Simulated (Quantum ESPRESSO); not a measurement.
## TePb (Fm-3m): what a setting does to the phonons

Which settings are enough for the phonons of TePb (Fm-3m)?

Main program and level: Quantum ESPRESSO 7.5; DFT LDA, scalar-relativistic, plane waves, PseudoDojo norm-conserving pseudopotentials.

**What experiment says.**

For PbTe, rocksalt (melt-grown single-crystal fragment, about 42 um across, 125 K), “Correlated local dipoles in PbTe” (2017, arxiv:1709.02863) gives, by single-crystal x-ray diffraction: lattice constant a (cubic lattice constant a at 125 K) 6.4397 ± 0.0001 Å.

For PbTe, rock salt (bulk crystal, 300 K), “Lattice Properties of PbX (X = S, Se, Te): Experimental Studies and ab initio Calculations Including Spin-Orbit Effects” (2008, arxiv:0808.3152) quotes earlier work: infrared mode (TO at Gamma) 32 cm⁻¹ [soft, strongly temperature-dependent mode (18 cm-1 at 5 K); room-temperature value not …].

### Step 1. The starting structure

The structure is cubic, space group Fm-3m (No. 225). Conventional cell: a = 6.462 Å, b = 6.462 Å, c = 6.462 Å, α = 90.00°, β = 90.00°, γ = 90.00°. Nearest to Te lie 6 Pb at 3.23 Å. Pb has 6 Te at 3.23 Å nearest. Farther neighbours and most contacts between anions are not listed.

### Step 2. A first look

Before anything dear is run, a loose run with smearing shows whether this is a metal and how far the cell is from rest.

File probe.in:

```
 &control
    calculation='scf',
    prefix='x',
    outdir='./tmp',
    pseudo_dir='./pseudo',
    tprnfor=.true.,
    tstress=.true.,
    verbosity='high',
 /
 &system
    ibrav=2,
    celldm(1)=12.21141022,
    nat=2,
    ntyp=2,
    ecutwfc=82.0,
    occupations='smearing',
    smearing='gaussian',
    degauss=0.01,
 /
 &electrons
    conv_thr=1.0d-07,
    mixing_beta=0.7,
    electron_maxstep=100,
 /
ATOMIC_SPECIES
 Te    127.6000  Te.upf
 Pb    207.2000  Pb.upf
ATOMIC_POSITIONS crystal
 Te     0.500000000   0.500000000   0.500000000
 Pb     0.000000000   0.000000000   0.000000000
K_POINTS automatic
 6 6 6 0 0 0
```

Launch:

```console
OMP_NUM_THREADS=1 mpirun -n 8 pw.x -nk 8 -in probe.in > probe.out
```

Output:

```text
[banners, grids, parts of the stress and lines that vanish by symmetry left out]
Program PWSCF v.7.5
     bravais-lattice index     =            2
     lattice parameter (alat)  =      12.2114  a.u.
[...]
kinetic-energy cutoff     =      82.0000  Ry
     charge density cutoff     =     328.0000  Ry
     scf convergence threshold =      1.0E-07
[...]
Exchange-correlation= SLA  PW   NOGX NOGC
                           (   1   4   0   0   0   0   0)
[...]
48 Sym. Ops., with inversion, found
[...]
(     0          1          0      )
                  (     0          0          1      )
[...]
(  0.0000000  1.0000000  0.0000000 )
                  (  0.0000000  0.0000000  1.0000000 )
[...]
(     1          0         -1      )
                  (     0          0         -1      )
[...]
(  0.0000000 -1.0000000  0.0000000 )
[...]
(     0          1         -1      )
                  (     0          1          0      )
[...]
( -1.0000000  0.0000000  0.0000000 )
                  (  0.0000000  1.0000000  0.0000000 )
[...]
number of k points=    16  Gaussian smearing, width (Ry)=  0.0100
[...]
End of self-consistent calculation
[...]
the Fermi energy is     9.0024 ev
!    total energy              =    -349.83945410 Ry
[...]
convergence has been achieved in   6 iterations
[...]
atom    1 type  1   force =     0.00000000    0.00000000    0.00000000
     atom    2 type  2   force =     0.00000000    0.00000000   -0.00000000
[...]
Total force =     0.000000     Total SCF correction =     0.000000
[...]
total   stress  (Ry/bohr**3)                   (kbar)     P=      -17.07
[...]
XML data file, charge density, pseudopotentials, collected wavefunctions

   JOB DONE.
```

It took 5.2 s on 8 MPI ranks of Intel Xeon at 2.70GHz, shared host; 39 s of CPU time.

This step gave:

```yaml
volume_per_atom: 33.73 Å³
pressure: -1.707 GPa
gap_on_the_k_mesh: 0.6554 eV
```

A gap of 0.66 eV opens on this mesh, so the crystal is taken as an insulator; the start stands at -1.7 GPa.

### Step 3. Relaxing the cell and atoms

Frequencies change by per cents with a per cent of volume, so the structure is first brought to rest at this level of theory.

File relax.in:

```
 &control
    calculation='vc-relax',
    prefix='x',
    outdir='./tmp',
    pseudo_dir='./pseudo',
    tprnfor=.true.,
    tstress=.true.,
    forc_conv_thr=2.0d-05,
    etot_conv_thr=1.0d-07,
    nstep=40,
 /
 &system
    ibrav=2,
    celldm(1)=12.21141022,
    nat=2,
    ntyp=2,
    ecutwfc=82.0,
    occupations='fixed',
    nbnd=17,
 /
 &electrons
    conv_thr=1.0d-11,
    mixing_beta=0.7,
    electron_maxstep=100,
 /
 &ions
 /
 &cell
    press_conv_thr=0.2,
 /
ATOMIC_SPECIES
 Te    127.6000  Te.upf
 Pb    207.2000  Pb.upf
ATOMIC_POSITIONS crystal
 Te     0.500000000   0.500000000   0.500000000
 Pb     0.000000000   0.000000000   0.000000000
K_POINTS automatic
 8 8 8 0 0 0
```

Launch:

```console
OMP_NUM_THREADS=1 mpirun -n 8 pw.x -nk 8 -in relax.in > relax.out
```

Output:

```text
[banners, grids, parts of the stress and lines that vanish by symmetry left out]
[banner, memory and clock lines left out]
Program PWSCF v.7.5

[...]
kinetic-energy cutoff     =      82.0000  Ry
     charge density cutoff     =     328.0000  Ry
     scf convergence threshold =      1.0E-11
[...]
energy convergence thresh.=      1.0E-07
     force convergence thresh. =      2.0E-05
     press convergence thresh. =      2.0E-01
     Exchange-correlation= SLA  PW   NOGX NOGC
                           (   1   4   0   0   0   0   0)
[...]
48 Sym. Ops., with inversion, found
[...]
number of k points=    29
[...]
End of self-consistent calculation
[...]
highest occupied, lowest unoccupied level (ev):     8.6749    9.3304
!    total energy              =    -349.83937051 Ry
[...]
convergence has been achieved in  11 iterations
[...]
atom    1 type  1   force =    -0.00000000   -0.00000000   -0.00000000
     atom    2 type  2   force =     0.00000000    0.00000000    0.00000000
     Total force =     0.000000     Total SCF correction =     0.000000
[...]
total   stress  (Ry/bohr**3)                   (kbar)     P=      -17.16
[...]
number of bfgs steps    =   0
[...]
CELL_PARAMETERS (alat= 12.21141022)
[...]
ATOMIC_POSITIONS (crystal)
Te               0.5000000000        0.5000000000        0.5000000000
Pb               0.0000000000        0.0000000000        0.0000000000
[...]
New effective cutoffs (rho, wfc):  329.14   82.47
[...]
End of self-consistent calculation
[...]
highest occupied, lowest unoccupied level (ev):     8.8200    9.4580
!    total energy              =    -349.83978439 Ry
[...]
convergence has been achieved in   8 iterations
[...]
atom    1 type  1   force =    -0.00000000    0.00000000    0.00000000
     atom    2 type  2   force =     0.00000000   -0.00000000    0.00000000
     Total force =     0.000000     Total SCF correction =     0.000000
[...]
total   stress  (Ry/bohr**3)                   (kbar)     P=      -13.49
[...]
number of bfgs steps    =   1
[...]
CELL_PARAMETERS (alat= 12.21141022)
[...]
ATOMIC_POSITIONS (crystal)
Te               0.5000000000        0.5000000000        0.5000000000
Pb               0.0000000000        0.0000000000       -0.0000000000
[...]
New effective cutoffs (rho, wfc):  332.05   83.20
[...]
End of self-consistent calculation
[...]
highest occupied, lowest unoccupied level (ev):     9.0414    9.6520
!    total energy              =    -349.84021076 Ry
[...]
convergence has been achieved in  10 iterations
[...]
atom    1 type  1   force =     0.00000000    0.00000000   -0.00000000
     atom    2 type  2   force =     0.00000000    0.00000000    0.00000000
     Total force =     0.000000     Total SCF correction =     0.000000
[...]
total   stress  (Ry/bohr**3)                   (kbar)     P=       -7.66
[...]
number of bfgs steps    =   2
[...]
CELL_PARAMETERS (alat= 12.21141022)
[...]
ATOMIC_POSITIONS (crystal)
[...]
New effective cutoffs (rho, wfc):  335.85   84.15
[...]
End of self-consistent calculation
[...]
highest occupied, lowest unoccupied level (ev):     9.3337    9.9072
!    total energy              =    -349.84039940 Ry
[...]
convergence has been achieved in  10 iterations
[...]
atom    1 type  1   force =     0.00000000   -0.00000000    0.00000000
     atom    2 type  2   force =    -0.00000000    0.00000000   -0.00000000
     Total force =     0.000000     Total SCF correction =     0.000000
[...]
total   stress  (Ry/bohr**3)                   (kbar)     P=        0.44
[...]
number of bfgs steps    =   3
[...]
CELL_PARAMETERS (alat= 12.21141022)
[...]
ATOMIC_POSITIONS (crystal)
[...]
New effective cutoffs (rho, wfc):  335.65   84.10
[...]
End of self-consistent calculation
[...]
highest occupied, lowest unoccupied level (ev):     9.3179    9.8934
!    total energy              =    -349.84039998 Ry
[...]
convergence has been achieved in   8 iterations
[...]
atom    1 type  1   force =     0.00000000    0.00000000   -0.00000000
     atom    2 type  2   force =    -0.00000000   -0.00000000    0.00000000
     Total force =     0.000000     Total SCF correction =     0.000000
[...]
total   stress  (Ry/bohr**3)                   (kbar)     P=       -0.01
[...]
number of bfgs steps    =   4
[...]
small trust_radius: resetting bfgs history
[...]
CELL_PARAMETERS (alat= 12.21141022)
[...]
ATOMIC_POSITIONS (crystal)
[...]
New effective cutoffs (rho, wfc):  335.65   84.10
[...]
End of self-consistent calculation
[...]
highest occupied, lowest unoccupied level (ev):     9.3180    9.8935
!    total energy              =    -349.84039998 Ry
[...]
convergence has been achieved in   3 iterations
[...]
atom    1 type  1   force =     0.00000000   -0.00000000    0.00000000
     atom    2 type  2   force =    -0.00000000    0.00000000   -0.00000000
     Total force =     0.000000     Total SCF correction =     0.000000
[...]
total   stress  (Ry/bohr**3)                   (kbar)     P=       -0.01
[...]
bfgs converged in   6 scf cycles and   5 bfgs steps
[...]
End of BFGS Geometry Optimization
     Final enthalpy           =    -349.8403999785 Ry
     File ./tmp/x.bfgs deleted, as requested
[...]
CELL_PARAMETERS (alat= 12.21141022)
[...]
ATOMIC_POSITIONS (crystal)
Te               0.5000000000        0.5000000000        0.5000000000
Pb               0.0000000000       -0.0000000000        0.0000000000
[...]
Final scf calculation at the relaxed structure.
[...]
kinetic-energy cutoff     =      82.0000  Ry
     charge density cutoff     =     328.0000  Ry
     scf convergence threshold =      1.0E-13
[...]
press convergence thresh. =      2.0E-01
     Exchange-correlation= SLA  PW   NOGX NOGC
                           (   1   4   0   0   0   0   0)
[...]
48 Sym. Ops., with inversion, found
[...]
number of k points=    29
[...]
End of self-consistent calculation
[...]
highest occupied, lowest unoccupied level (ev):     9.3180    9.8935
!    total energy              =    -349.84038354 Ry
[...]
convergence has been achieved in  12 iterations
[...]
atom    1 type  1   force =     0.00000000    0.00000000    0.00000000
     atom    2 type  2   force =     0.00000000    0.00000000    0.00000000
     Total force =     0.000000     Total SCF correction =     0.000000
[...]
total   stress  (Ry/bohr**3)                   (kbar)     P=       -0.03
[...]
XML data file, charge density, pseudopotentials, collected wavefunctions
```

Run time: 72 s. Hardware: 8 MPI ranks; 9.5 min of CPU time.

Relaxation path:

| step | energy less that of the first step (eV) | largest force (eV/Å) | pressure (GPa) | volume (Å³) |
| --- | --- | --- | --- | --- |
| 1 | 0.0000 | 0.0000 | -1.72 | 67.46 |
| 2 | -0.0056 | 0.0000 | -1.35 | 66.87 |
| 3 | -0.0114 | 0.0000 | -0.77 | 65.99 |
| 4 | -0.0140 | 0.0000 | 0.04 | 64.88 |
| 5 | -0.0140 | 0.0000 | 0.00 | 64.94 |
| 6 | -0.0140 | 0.0000 | 0.00 | 64.94 |
| 7 | -0.0138 | 0.0000 | 0.00 | 64.94 |

| conventional cell, symmetrised | before | after | change |
| --- | --- | --- | --- |
| a (Å) | 6.462 | 6.380 | -1.3 % |
| b (Å) | 6.462 | 6.380 | -1.3 % |
| c (Å) | 6.462 | 6.380 | -1.3 % |
| volume (Å³/atom) | 33.73 | 32.47 | -3.7 % |

Final coordinates:

```
Te Pb
1.0
    -3.19020    0.00000    3.19020
     0.00000    3.19020    3.19020
    -3.19020    3.19020    0.00000
Te Pb
1 1
Direct
  0.50000 0.50000 0.50000
  0.00000 0.00000 0.00000
```

The last row of the table of steps is pw.x's closing run on a basis chosen anew for the final cell, so its energy can jump.

Read from the output:

* volume per atom: 32.47 Å³
* pressure: -0.003000 GPa
* gap on the k-mesh: 0.5755 eV

The volume changes by -3.7 % from the cell with which this run began.

### Step 4. Self-consistent run for the response

Perturbation theory inherits every error of the wavefunctions, so the threshold is set near the limit of the arithmetic. With a gap, occupations are fixed, which also allows the response to an electric field.

File scf.in:

```
 &control
    calculation='scf',
    prefix='x',
    outdir='./tmp',
    pseudo_dir='./pseudo',
    tprnfor=.true.,
    tstress=.true.,
 /
 &system
    ibrav=2,
    celldm(1)=12.05719318,
    nat=2,
    ntyp=2,
    ecutwfc=82.0,
    occupations='fixed',
    nbnd=17,
 /
 &electrons
    conv_thr=1.0d-12,
    mixing_beta=0.7,
    electron_maxstep=100,
 /
ATOMIC_SPECIES
 Te    127.6000  Te.upf
 Pb    207.2000  Pb.upf
ATOMIC_POSITIONS crystal
 Te     0.500000000   0.500000000   0.500000000
 Pb     0.000000000   0.000000000   0.000000000
K_POINTS automatic
 8 8 8 0 0 0
```

Launch:

```console
OMP_NUM_THREADS=1 mpirun -n 8 pw.x -nk 8 -in scf.in > scf.out
```

Output:

```text
[banners, grids, parts of the stress and lines that vanish by symmetry left out]
[banner, memory and clock lines left out]
Program PWSCF v.7.5

[...]
kinetic-energy cutoff     =      82.0000  Ry
     charge density cutoff     =     328.0000  Ry
     scf convergence threshold =      1.0E-12
[...]
Exchange-correlation= SLA  PW   NOGX NOGC
                           (   1   4   0   0   0   0   0)
[...]
48 Sym. Ops., with inversion, found
[...]
number of k points=    29
[...]
End of self-consistent calculation
[...]
highest occupied, lowest unoccupied level (ev):     9.3180    9.8935
!    total energy              =    -349.84038354 Ry
[...]
convergence has been achieved in  12 iterations
[...]
atom    1 type  1   force =     0.00000000    0.00000000    0.00000000
     atom    2 type  2   force =     0.00000000   -0.00000000    0.00000000
     Total force =     0.000000     Total SCF correction =     0.000000
[...]
total   stress  (Ry/bohr**3)                   (kbar)     P=       -0.03
[...]
XML data file, charge density, pseudopotentials, collected wavefunctions
```

Run time: 16 s. Hardware: 8 MPI ranks.

The cell stands at -0.0030 GPa, close enough for phonons.

[end of part 1 of 7]

[Host names and launcher messages were left out of these logs when they were recorded.]

[Logs are printed without paths, hosts, clocks, repeated set-up lines and the standing remarks that a program may print on its own settings, such as how far it seeks lower states.]

[Hosts, paths, dates, database ids (printed as entryN), source tags and the programs' standing remarks are cut or masked in the printed files.]
